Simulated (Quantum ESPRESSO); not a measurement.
# O K ELNES/XANES of SrAs2O6 (P-31m) from DFT, part 2 of 2

What does one-electron theory with a core hole give for the O K edge of SrAs2O6 (P-31m)?

Quantum ESPRESSO 7.5; X-ray absorption near-edge structure, plane-wave PAW LDA, one-electron final states by a Lanczos continued fraction.

So far. Step 8 (Spectrum with FCH, O atom 4): Main maxima below 24 eV (height): 1.5 eV (2.28), 7.0 eV (2.37), 11.1 eV (1.02), 15.3 eV (0.68) and 18.6 eV (0.52).  Step 8 (Spectrum with FCH, O atom 4): The hole costs E(hole) − E(ground) = 526.35 eV, and the lowest empty level of the hole cell lies at 8.28 eV, which puts the zero at 534.63 eV. One term is added: -8.83 eV, since the hole is spin-paired here and a spin-polarised one costs that much less in the free atom (computed apart).

### Step 10. Another broadening

The saved Lanczos coefficients are redrawn with another constant width, to see how the features depend on it.

The input, xspectra_plot.in:

```
&input_xspectra
   calculation='xanes_dipole', edge='K'
   prefix='x', outdir='tmp', xiabs=3, xe0=6.8412
   xonly_plot=.true., x_save_file='xanes.sav'
   xniter=3000, xcheck_conv=20, xerror=0.005
   xcoordcrys=.false., xepsilon(1)=1, xepsilon(2)=0, xepsilon(3)=0
/
&plot
   xnepoint=413, xemin=-10, xemax=45, terminator=.true., cut_occ_states=.true.
   xgamma=0.15
/
&pseudos
   filecore='../O.wfc'
/
&cut_occ
   cut_desmooth=0.1, cut_stepl=0.05, cut_stepu=0.05, cut_ierror=1e-5
/
5 5 4 0 0 0
```

Started as:

```
$ OMP_NUM_THREADS=1 xspectra.x -in xspectra_plot.in > xspectra_plot.out
```

The job ended after 4.9 s (1 MPI rank of Intel Xeon Platinum 8559C (Emerald Rapids), shared host; peak memory 0.05 GiB).

With a Lorentzian half width 0.15 eV, the maxima are 1.2 eV (3.01), 1.6 eV (3.38), 6.0 eV (1.93), 7.0 eV (2.74), 7.6 eV (2.46) and 8.6 eV (1.98).

### Step 11. Spectrum with FCH, other settings, O atom 4

This attempt departs from the first core-hole run: k mesh from sound to 1×1×1.

The input, xspectra.in:

```
&input_xspectra
   calculation='xanes_dipole', edge='K'
   prefix='x', outdir='tmp', xiabs=3, xe0=6.8412
   xonly_plot=.false., x_save_file='xanes.sav'
   xniter=3000, xcheck_conv=20, xerror=0.005
   xcoordcrys=.false., xepsilon(1)=1, xepsilon(2)=0, xepsilon(3)=0
/
&plot
   xnepoint=413, xemin=-10, xemax=45, terminator=.true., cut_occ_states=.true.
   xgamma=0.4
/
&pseudos
   filecore='../O.wfc'
/
&cut_occ
   cut_desmooth=0.1, cut_stepl=0.05, cut_stepu=0.05, cut_ierror=1e-5
/
1 1 1 0 0 0
```

Started as:

```
$ OMP_NUM_THREADS=1 mpirun --oversubscribe --bind-to none -np 4 xspectra.x -in xspectra.in > xspectra.out
```

Elapsed: 6.3 s, on 4 MPI ranks; peak memory 0.13 GiB; 23 s of CPU time.

The run finished. A setting was moved off its sound value on purpose, so it serves as a test and not as the result.

The fault put into the input: the spectrum is summed over the zone centre alone.

Against the first run the r.m.s. difference is 44 %. Another feature, at 8.9 eV (3.18), becomes the highest below 16 eV; the one at 7.0 eV (2.37) is now at 6.6 eV (2.96).

| E (eV) | first run | this run |
| --- | --- | --- |
| -2.0 | 0.07 | 0.07 |
| -0.5 | 0.21 | 0.39 |
| 1.0 | 1.94 | 0.69 |
| 2.5 | 0.58 | 0.43 |
| 4.0 | 0.44 | 0.53 |
| 5.5 | 1.42 | 1.65 |
| 7.0 | 2.36 | 1.86 |
| 8.5 | 1.81 | 1.89 |
| 10.0 | 0.92 | 0.85 |
| 11.5 | 0.93 | 1.21 |
| 13.0 | 0.70 | 0.43 |
| 14.5 | 0.48 | 0.52 |
| 16.0 | 0.55 | 1.03 |
| 17.5 | 0.51 | 0.24 |
| 19.0 | 0.48 | 0.43 |
| 20.5 | 0.51 | 0.41 |
| 22.0 | 0.58 | 0.17 |
| 23.5 | 0.60 | 0.71 |
| 25.0 | 0.72 | 0.60 |
| 26.5 | 0.94 | 0.37 |
| 28.0 | 0.77 | 1.02 |
| 29.5 | 0.81 | 2.69 |
| 31.0 | 0.65 | 0.88 |

### Step 12. Spectrum with FCH, other settings, O atom 4

A test of how far the spectrum depends on this setting.

Changed against the first core-hole run: reconstruction radius r_paw to 5 bohr.

xspectra.in, as its differences from that of step 11:

```diff
@@ -12,3 +12,3 @@
 &pseudos
-   filecore='../O.wfc'
+   filecore='../O.wfc', r_paw(1)=5
 /
@@ -17,2 +17,2 @@
 /
-1 1 1 0 0 0
+5 5 4 0 0 0
```

Started as:

```
$ OMP_NUM_THREADS=1 mpirun --oversubscribe --bind-to none -np 4 xspectra.x -nk 4 -in xspectra.in > xspectra.out
```

It took 57 s on 4 MPI ranks; peak memory 0.15 GiB.

A radius that reaches the neighbours lies outside the range of the PAW reconstruction, so the change is an artefact.

The scaled spectrum changes by 45 % r.m.s. Another feature, at 1.2 eV (3.68), becomes the highest below 16 eV; the one at 7.0 eV (2.37) is now at 6.6 eV (2.39).

| E (eV) | first run | this run |
| --- | --- | --- |
| -2.0 | 0.07 | 0.11 |
| -0.5 | 0.21 | 0.34 |
| 1.0 | 1.94 | 3.26 |
| 2.5 | 0.58 | 0.90 |
| 4.0 | 0.44 | 0.76 |
| 5.5 | 1.42 | 2.10 |
| 7.0 | 2.36 | 2.25 |
| 8.5 | 1.81 | 1.53 |
| 10.0 | 0.92 | 0.82 |
| 11.5 | 0.93 | 0.70 |
| 13.0 | 0.70 | 0.36 |
| 14.5 | 0.48 | 0.18 |
| 16.0 | 0.55 | 0.17 |
| 17.5 | 0.51 | 0.09 |
| 19.0 | 0.48 | 0.05 |
| 20.5 | 0.51 | 0.05 |
| 22.0 | 0.58 | 0.07 |
| 23.5 | 0.60 | 0.10 |
| 25.0 | 0.72 | 0.15 |
| 26.5 | 0.94 | 0.25 |
| 28.0 | 0.77 | 0.28 |
| 29.5 | 0.81 | 0.35 |
| 31.0 | 0.65 | 0.34 |

### Step 13. With and without the hole

Both curves are counted from their own zero, so only the shift of weight within the empty states shows.

| E (eV) | no hole | FCH |
| --- | --- | --- |
| -2.0 | 0.06 | 0.07 |
| -1.0 | 0.09 | 0.13 |
| 0.0 | 0.24 | 0.40 |
| 1.0 | 1.03 | 1.94 |
| 2.0 | 1.49 | 1.46 |
| 3.0 | 0.37 | 0.35 |
| 4.0 | 0.69 | 0.44 |
| 5.0 | 0.85 | 1.14 |
| 6.0 | 1.22 | 1.75 |
| 7.0 | 2.01 | 2.36 |
| 8.0 | 2.17 | 1.95 |
| 9.0 | 2.01 | 1.64 |
| 10.0 | 1.27 | 0.92 |
| 11.0 | 1.31 | 1.01 |
| 12.0 | 0.86 | 0.73 |
| 13.0 | 0.85 | 0.70 |
| 14.0 | 0.60 | 0.51 |
| 15.0 | 0.75 | 0.63 |
| 16.0 | 0.55 | 0.55 |
| 17.0 | 0.53 | 0.51 |
| 18.0 | 0.52 | 0.47 |
| 19.0 | 0.45 | 0.48 |
| 20.0 | 0.46 | 0.50 |
| 21.0 | 0.50 | 0.53 |
| 22.0 | 0.54 | 0.58 |
| 23.0 | 0.52 | 0.57 |
| 24.0 | 0.55 | 0.62 |
| 25.0 | 0.53 | 0.72 |
| 26.0 | 0.70 | 0.77 |
| 27.0 | 0.68 | 0.87 |
| 28.0 | 0.74 | 0.77 |
| 29.0 | 0.78 | 0.80 |
| 30.0 | 0.70 | 0.79 |
| 31.0 | 0.61 | 0.65 |
| 32.0 | 0.54 | 0.57 |

With each curve scaled to its own mean, the area from −2 to 6 eV with the hole is 6.7 against 5.4, and the centre of weight from −1 to 20 eV moves by -0.6 eV: the hole pulls the absorber's empty states down.

### Step 14. Outcome

```
absorber and edge                               : O K, atom 4 of the ground-state input (counted from 1)
surroundings                                    : 2 As at 1.84 Å (bent, 100°, site symmetry m)
highest intensity below 16 eV                   : 7.0 eV above the zero, height 2.37
photon energy of the zero, with the added terms : 525.8 eV (raw 534.6 eV; LDA puts this hole about 4 eV below PBE, itself good to a few eV)
```

**Reading.** The O K edge of atom 4, with 2 As at 1.84 Å (bent, 100°, site symmetry m), has its highest intensity of the first 16 eV at 7.0 eV above the zero, near 533 eV in photon energy (LDA puts this hole about 4 eV below PBE, itself good to a few eV), 2.4 times the mean level of the first 20 eV (Lorentzian half width 0.4 eV). With each curve scaled to its own mean, the area from −2 to 6 eV with the hole is 6.7 against 5.4, and the centre of weight from −1 to 20 eV moves by -0.6 eV: the hole pulls the absorber's empty states down. At the O K edge of atom 4 polarisation matters most near 1.2 eV, where the curves differ by 1.4 on this scale. The holes are only 4.9 Å apart, so the shape is probably not converged with cell size; no larger cell was run here. The structure is a computed Materials Project entry and may be a hypothetical form.

[Logs are printed without paths, hosts, clocks, repeated set-up lines and the standing remarks that a program may print on its own settings, such as how far it seeks lower states.]

[Hosts, paths, dates, database ids (printed as entryN), source tags and the programs' standing remarks are cut or masked in the printed files.]

[Lists of maxima count a maximum above −3 eV only where it reaches 4 % of the highest in the window and stands out from its surroundings by 2 % of it (1.5 % where it reaches 55 %); shoulders and weaker maxima are passed over, and of the rest the first, up to two pre-edge ones and the few strongest are named.]
